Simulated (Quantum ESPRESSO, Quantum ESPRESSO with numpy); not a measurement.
## K2Se: polar coupling, polarons and model mobilities

Estimate the carrier mobilities of K2Se from masses, dielectric constants, phonons and deformation potentials. The cell was relaxed beforehand at this level; its volume lies 10.2 % under that of the starting entry.

Main program and level: Quantum ESPRESSO 7.5; DFT LDA, scalar-relativistic, plane waves, GBRV ultrasoft pseudopotentials.

Report form: the programs' logs are mostly left out.

## Step 1: Set-up

It takes space group Fm-3m (No. 225, cubic). The conventional cell has a = 7.407 Å, b = 7.407 Å, c = 7.407 Å, α = 90.00°, β = 90.00°, γ = 90.00°. K has 4 Se at 3.21 Å nearest. Nearest to Se lie 8 K at 3.21 Å. Farther neighbours and most contacts between anions are not listed.

As a file:

```cif
data_structure
_symmetry_space_group_name_H-M 'Fm-3m'
_symmetry_Int_Tables_number 225
_cell_length_a 7.4068
_cell_length_b 7.4068
_cell_length_c 7.4068
_cell_angle_alpha 90.000
_cell_angle_beta 90.000
_cell_angle_gamma 90.000
_cell_volume 406.34
loop_
_atom_site_label
_atom_site_type_symbol
_atom_site_symmetry_multiplicity
_atom_site_Wyckoff_symbol
_atom_site_fract_x
_atom_site_fract_y
_atom_site_fract_z
_atom_site_occupancy
K1 K 8 c 0.25000 0.75000 0.75000 1
Se1 Se 4 a 0.00000 0.00000 0.00000 1
```

## Step 2: Ground state

The self-consistent density of the unstrained cell, on which its band runs build.

Input file scf.in:

```
 &control
    calculation='scf',
    prefix='x',
    outdir='./tmp',
    pseudo_dir='./pseudo',
    tprnfor=.true.,
    tstress=.true.,
 /
 &system
    ibrav=0,
    nat=3,
    ntyp=2,
    ecutwfc=40.0,
    ecutrho=240.0,
    occupations='fixed',
    nbnd=14,
 /
 &electrons
    conv_thr=1.0d-12,
    mixing_beta=0.7,
    electron_maxstep=100,
 /
ATOMIC_SPECIES
 K      39.0983  K.upf
 Se     78.9710  Se.upf
CELL_PARAMETERS angstrom
     0.000000000    3.703401391    3.703401391
     3.703401391    0.000000000    3.703401391
     3.703401391    3.703401391    0.000000000
ATOMIC_POSITIONS crystal
 K      0.250000000   0.250000000   0.250000000
 K      0.750000000   0.750000000   0.750000000
 Se     0.000000000   0.000000000   0.000000000
K_POINTS automatic
 6 6 6 0 0 0
```

Started as:

```sh
OMP_NUM_THREADS=1 mpirun -n 4 pw.x -nk 4 -in scf.in > scf.out
```

Wall time 11 s (4 MPI ranks of Arm Neoverse V2, shared host); peak memory 0.1 GiB.

Numbers from this step:

```
free energy                  : -2141.0226 eV
energy per atom              : -713.6742 eV
volume per atom              : 33.86 Å³
pressure                     : -0.4020 GPa
gap on the ground-state mesh : 2.110 eV
```

At this level the gap is 2.11 eV on the k-mesh of the self-consistent run, which can miss the band edges.

## Step 3: Effective masses

Central differences along 13 directions give the curvature at each extremum. Two step lengths are used, which the caption names.

Input file bands.in:

```
 &control
  verbosity = 'high'
    calculation='bands',
    prefix='x',
    outdir='./tmp',
    pseudo_dir='./pseudo',
 /
 &system
  nbnd = 21
    ibrav=0,
    nat=3,
    ntyp=2,
    ecutwfc=40.0,
    ecutrho=240.0,
    occupations='fixed',
 /
 &electrons
  diago_full_acc = .true.
  diago_thr_init = 1.0d-9
    conv_thr=1.0d-12,
    mixing_beta=0.7,
    electron_maxstep=100,
 /
ATOMIC_SPECIES
 K      39.0983  K.upf
 Se     78.9710  Se.upf
CELL_PARAMETERS angstrom
     0.000000000    3.703401391    3.703401391
     3.703401391    0.000000000    3.703401391
     3.703401391    3.703401391    0.000000000
ATOMIC_POSITIONS crystal
 K      0.250000000   0.250000000   0.250000000
 K      0.750000000   0.750000000   0.750000000
 Se     0.000000000   0.000000000   0.000000000
K_POINTS crystal
 106
   0.000000000  0.000000000  0.000000000 1
   0.000000000  0.004715317  0.004715317 1
   0.004715317  0.000000000  0.004715317 1
   0.004715317  0.004715317  0.000000000 1
   0.003334233  0.003334233  0.006668465 1
  -0.003334233  0.003334233  0.000000000 1
   0.003334233  0.006668465  0.003334233 1
  -0.003334233  0.000000000  0.003334233 1
      [... 98 more points cut here ...]
```

Started as:

```sh
OMP_NUM_THREADS=1 mpirun -n 4 pw.x -nk 4 -in bands.in > bands.out
```

Run time: 51 s. Hardware: 4 MPI ranks; peak memory 0.09 GiB.

Numbers from this step:

```yaml
gap: 2.11 eV
least_direct_gap_at_the_extrema: 2.359 eV
```

Principal masses from central differences at 0.008 and 0.03 1/Å; none where several bands meet, where no mass tensor could be fitted or where the gap at the point is too small for a parabola; 0.04 and 0.08 1/Å away from Γ, extrapolated to zero step, since the plane-wave count jumps with k. Band extrema:

```tsv
band	point	k1	k2	k3	valleys in the zone	degeneracy	E - E_VBM (eV)	direct gap there (eV)	m1 (m_e)	m2 (m_e)	m3 (m_e)	DOS mass of one valley (m_e)	conductivity mass (m_e)	non-parabolicity (1/eV)
conduction	Γ	0	0	0	1	1	2.11	2.359	0.301	0.301	0.301	0.301	0.301	-
valence	X	0	0.5	0.5	3	2	0	3.173	-	-	-	-	-	-
```

The refined gap is 2.110 eV, within a few meV of the value on the ground-state mesh.

## Step 4: Deformation potentials

Levels of different cells share no zero. Differences between bands need none; single edges are taken against the potential at the nuclei and a deep semicore band.

This step: DFT LDA, scalar-relativistic, plane waves, GBRV ultrasoft pseudopotentials (Quantum ESPRESSO with numpy post-processing).

Numbers from this step:

```
bulk modulus                            : 21.8 GPa
conduction volume potential             : -0.594 eV, from the deepest semicore band
valence volume potential                : 1.453 eV, from the deepest semicore band
C11                                     : 35.2 GPa
C12                                     : 14.8 GPa
C44                                     : 8.8 GPa
effective acoustic potentials           : 0.59 eV, electrons, as the scattering model takes them: the volume part, with a shear part where a uniaxial potential or b and d were obtained; below cubic symmetry the r.m.s. over the strain directions that were run, each counted once
volume deformation potential of the gap : -2.048 eV, dE_gap/dlnV
pressure coefficient of the gap         : 93.8 meV/GPa
```

Central differences at +-0.01; hydro per unit volume strain; trig: xy = yz = xz; mean over a degenerate set; potential at the nuclei: smooth potential under a Gaussian of 0.2 Å, mean over atoms; neither reference gives absolute potentials. Deformation, by row:

```tsv
strain	band	point	kx (Å⁻¹)	ky (Å⁻¹)	kz (Å⁻¹)	dE/d(strain), from the electrostatic potential at the nuclei (eV)	the same from the deepest semicore band (eV)	lowest branch less the mean (eV)	highest branch less the mean (eV)
hydro	conduction	Γ	0	0	0	-0.53	-0.594	-	-
hydro	valence	X	-0.848	0	0	1.517	1.453	0	0
zz	conduction	Γ	0	0	0	-0.528	-0.596	-	-
zz	valence	X	-0.848	0	0	1.015	0.948	-0.298	0.298
zz	valence	X	0	0	-0.848	2.524	2.457	0	0
trig	conduction	Γ	0	0	0	-0.02	-0.023	-	-
trig	valence	X	-0.848	0	0	-0.012	-0.015	-2.143	2.143
```

One per cent more volume, by uniform scaling, moves the gap of 2.11 eV by -20 meV.

## Step 5: Linear response at Γ

The response to fields and displacements at Γ gives ε∞, the Born charges and the optical modes.

This step: DFT LDA, scalar-relativistic, plane waves, GBRV ultrasoft pseudopotentials (Quantum ESPRESSO 7.5).

Input file ph.in:

```
phonons
 &inputph
    prefix='x',
    outdir='./tmp',
    fildyn='g.dyn',
    tr2_ph=1.0d-16,
    epsil=.true.,
 /
0.000000000 0.000000000 0.000000000
```

scf.in is that of step 2.

Started as:

```sh
OMP_NUM_THREADS=1 mpirun -n 4 ph.x -nk 4 -in ph.in > ph.out
```

It took 2.3 min on 4 MPI ranks; peak memory 0.22 GiB.

ε∞:

```
3.45 0.00 0.00
0.00 3.45 0.00
0.00 0.00 3.45
```

Born charge (rows field, columns displacement), before the sum rule (e), principal values of the symmetric part by kind of site:

```tsv
atom	atoms with these values	low	middle	high	mean
K1	2	0.91	0.91	0.91	0.91
Se3	1	-1.85	-1.85	-1.85	-1.85
```

In full for K1:

```
0.91 0.00 0.00
0.00 0.91 0.00
0.00 0.00 0.91
```

Normalised displacements of the dynamical-matrix file; no sum rule. Modes at Γ, with each element's share of the kinetic energy:

```tsv
mode	frequency (cm⁻¹)	symmetry	K %	Se %
1	2.7	T_1u G_15 G_4- I	50	50
2	2.7	T_1u G_15 G_4- I	50	50
3	2.7	T_1u G_15 G_4- I	50	50
4	130.5	T_2g G_25' G_5+ R	100	0
5	130.5	T_2g G_25' G_5+ R	100	0
6	130.5	T_2g G_25' G_5+ R	100	0
7	138.6	T_1u G_15 G_4- I	50	50
8	138.6	T_1u G_15 G_4- I	50	50
9	138.6	T_1u G_15 G_4- I	50	50
```

Displacements in mode 6 (130.5 cm⁻¹), the largest set to 1:
```
K1  -0.67  1.00 -0.66
K2   0.67 -1.00  0.66
Se3  0.00  0.00  0.00
```

Displacements in mode 7 (138.6 cm⁻¹), the largest set to 1:
```
K1   0.91 -1.00 -0.96
K2   0.91 -1.00 -0.96
Se3 -0.90  0.99  0.95
```

The ε∞ is isotropic, 3.45. Mean Born charge (rows field, columns displacement), before the sum rule: K1 0.91, Se3 -1.85 e.

## Step 6: Modes, infrared intensities and the static constant

The dynamical matrix is diagonalised with the sum rule, and the modes' dipoles give the ionic part of the static constant.

Input file dynmat.in:

```
 &input
    fildyn='g.dyn',
    asr='simple',
    fileig='dynmat.eig',
    lperm=.true.,
 /
```

Started as:

```sh
dynmat.x -in dynmat.in > dynmat.out
```

Wall time 0.46 s (1 thread); peak memory 0.22 GiB.

Unit eigenvectors of the mass-weighted matrix after the sum rule; no LO-TO term. The modes at Γ (shares of kinetic energy by element, %):

```tsv
mode	frequency (cm⁻¹)	symmetry	K %	Se %
1	0.0	T_1u G_15 G_4- I	50	50
2	0.0	T_1u G_15 G_4- I	50	50
3	0.0	T_1u G_15 G_4- I	50	50
4	130.4	T_2g G_25' G_5+ R	100	0
5	130.4	T_2g G_25' G_5+ R	100	0
6	130.4	T_2g G_25' G_5+ R	100	0
7	138.5	T_1u G_15 G_4- I	50	50
8	138.5	T_1u G_15 G_4- I	50	50
9	138.5	T_1u G_15 G_4- I	50	50
```

Each mode apart, no LO-TO term. Infrared lines, with heights relative to the strongest:

```tsv
position (cm⁻¹)	lines merged	label	IR intensity, relative
130	3	T_2g G_25' G_5+ R	0.0
139	3	T_1u G_15 G_4- I	100
```

ε₀ (ions relaxed, fixed cell):

```
5.63 0.00 0.00
0.00 5.63 0.00
0.00 0.00 5.63
```

The highest mode in this list at Γ, 138.5 cm⁻¹, has its largest share on K (50 % of the kinetic energy). The strongest infrared line lies at 139 cm⁻¹ (T_1u G_15 G_4- I).

## Step 7: Zone-centre modes with the field of longitudinal waves

Input file dynmat.in:

```
 &input
    fildyn='g.dyn',
    asr='simple',
    fileig='dynmat.eig',
    q(1)=1.0,
    q(2)=0.0,
    q(3)=0.0,
 /
```

Started as:

```sh
dynmat.x -in dynmat.in > dynmat.out
```

It took 0.46 s on 1 thread; peak memory 0.22 GiB.

## Step 8: Polaron and mobility models

The masses and dielectric data now enter closed formulas: Feynman's polaron for polar coupling, and, with the potentials and the stiffness, relaxation times for acoustic, polar and impurity scattering.

This step: DFT LDA, scalar-relativistic, plane waves, GBRV ultrasoft pseudopotentials (Quantum ESPRESSO with numpy post-processing).

This step gave:

```
electron hydrogenic level : 129 meV, effective-mass donor or acceptor, conductivity mass and static constant
electron bohr radius      : 9.89 Å
```

Parabolic valleys; elastic rates added, polar scattering with in-scattering (Rode's ladder). Electrons at 300 K, model:

```tsv
n = N_ionised (cm^-3)	mobility (cm²/Vs)	|S| (uV/K)	conductivity (S/cm)	power factor (uW/cm K²)
1.00e15	89.3	935	0.0143	0.0125
1.00e16	87.7	738	0.141	0.0766
1.00e17	81.3	548	1.3	0.391
1.00e18	69.4	363	11.1	1.46
1.00e19	62.5	180	100	3.24
1.00e20	56	55	897	2.75
```

Isotropic Froehlich model, one effective LO mode; binding, v, w, mass and radius near 0 K, while the mobility takes v and w at 300 K. Polarons, by row:

```tsv
carrier	Froehlich alpha	alpha hw (meV)	Feynman binding energy (meV)	v	w	model mass v²/w² (band masses)	radius (Å)	Hellwarth mobility at 300 K (cm²/Vs)
electron	1.53	33.6	34.5	3.13	2.74	1.3	48.7	64.7
hole	7.88	173	210	7.46	1.39	28.6	3.01	0.0732
```

300 K, model. The mobility, electron, mobility by carriers:

```tsv
carriers (cm^-3)	mobility, electron, mobility (cm²/Vs)
1.0e15	89.3
1.0e16	87.7
1.0e17	81.3
1.0e18	69.4
1.0e19	62.5
1.0e20	56
```

Models at n = N_ionised = 1e16 cm^-3; no intervalley or optical deformation scattering. Electron mobility against temperature; values in cm²/Vs:

```tsv
temperature (K)	Hellwarth polaron	acoustic	polar optical	impurity	total
100	228	6.2e5	667	4250	463
150	122	3.4e5	239	6600	209
200	89.4	2.2e5	144	9150	135
300	64.7	1.2e5	89.7	14800	87.7
400	54	78200	71.6	20900	70.8
500	47.7	56000	62.1	27500	61.7
700	40.2	33800	51.6	41900	51.4
```

Models at n = N_ionised = 1e16 cm^-3; no intervalley or optical deformation scattering. Table of hole mobility, Hellwarth polaron by temperature:

```tsv
temperature (K)	hole mobility, Hellwarth polaron (cm²/Vs)
100	0.279
150	0.114
200	0.0825
300	0.0732
400	0.0755
500	0.0785
700	0.0824
```

Formulas: α = (e²/4πε₀ħ)(1/ε∞ − 1/ε₀)√(m/2ħω) with the density-of-states mass of one valley; Feynman's variational v and w at temperature (Ōsaka), with Hellwarth's mobility on the conductivity mass; acoustic rate ∝ D² kT g(E)/C; Brooks–Herring impurities; elastic rates added at each energy, and the polar term solved with its in-scattering on Rode's ladder of energies E ± ħω; hydrogenic level 13.6 eV · m/ε₀² on the conductivity mass. The relaxation-time rows were computed again from the same inputs, since a first pass had left out the in-scattering and read low.

The models took:

| Quantity | Value |
| --- | --- |
| masses from | DFT LDA, scalar-relativistic, plane waves, GBRV ultrasoft pseudopotentials  |
| coupling from | DFT LDA, scalar-relativistic, plane waves, GBRV ultrasoft pseudopotentials  |
| high-frequency dielectric tensor | 3.453  |
| static dielectric tensor | 5.635  |
| LO energy | 21.94 meV, effective (Hellwarth-Biaggio B) |
| longitudinal modulus | 34.1 GPa |
| potential reference | deepest semicore band  |
| electron DOS mass | 0.301 m_e, one valley and band |
| electron conductivity mass | 0.301 m_e |
| electron valleys or bands | 1  |
| electron deformation potential | 0.59 eV (0.5 at least) |
| hole DOS mass | 7.97 m_e, one valley and band |
| hole conductivity mass | 10.9 m_e |
| hole valleys or bands | 6  |

## Step 9: Outcome

```
electron polaron                           : α = 1.53, binding 34.5 meV, Hellwarth mobility (polar modes) 64.7 cm²/Vs at 300 K
hole polaron                               : α = 7.88, binding 210 meV, Hellwarth mobility (polar modes) 0.0732 cm²/Vs at 300 K
electron mobility, model, 300 K, 1e17 cm⁻³ : 81.3 cm²/Vs
electron hydrogenic level                  : 129 meV, effective-mass donor or acceptor, conductivity mass and static constant
electron bohr radius                       : 9.89 Å
```

In words: The relaxation-time mobilities include in-scattering, computed again from the inputs after a first pass without it. The electron couples with intermediate strength. The hole couples strongly (α over 6): the continuum model fails near the lattice spacing, and a small polaron is likely. No relaxation-time mobility is given for the hole: its polar coupling is too strong for a scattering picture. The continuum model cannot tell whether a carrier traps itself on a few atoms, as holes do in many halides and oxides. The polaron radius of the hole lies under the size of the cell, where the continuum picture fails. Two models stand side by side: the polaron model dresses the carrier and counts polar modes alone, while the relaxation-time model keeps the bare mass and adds acoustic and impurity scattering, so their mobilities need not agree. Hellwarth's formula also reads low where kT is well under the phonon energy, by about 3kT/2ħω. For electrons at 300 K and 1e16 cm⁻³ the polar optical scattering limits the model's mobility. These are closed-form models on parabolic, isotropic bands, good for trends. They leave out intervalley, optical deformation and piezoelectric scattering, so where polar coupling is weak the mobilities can be several times too high, for holes up to ten times. Semilocal functionals usually give gaps that are too small, and light masses that are too light along with them. Spin–orbit coupling is left out, which can shift and split bands of the heavier elements.

[Launcher and loader lines and one remark on files are left out of these logs.]

[Logs are printed without paths, hosts, clocks, repeated set-up lines and the standing remarks that a program may print on its own settings, such as how far it seeks lower states.]

[Hosts, paths, dates, database ids (printed as entryN), source tags and the programs' standing remarks are cut or masked in the printed files.]
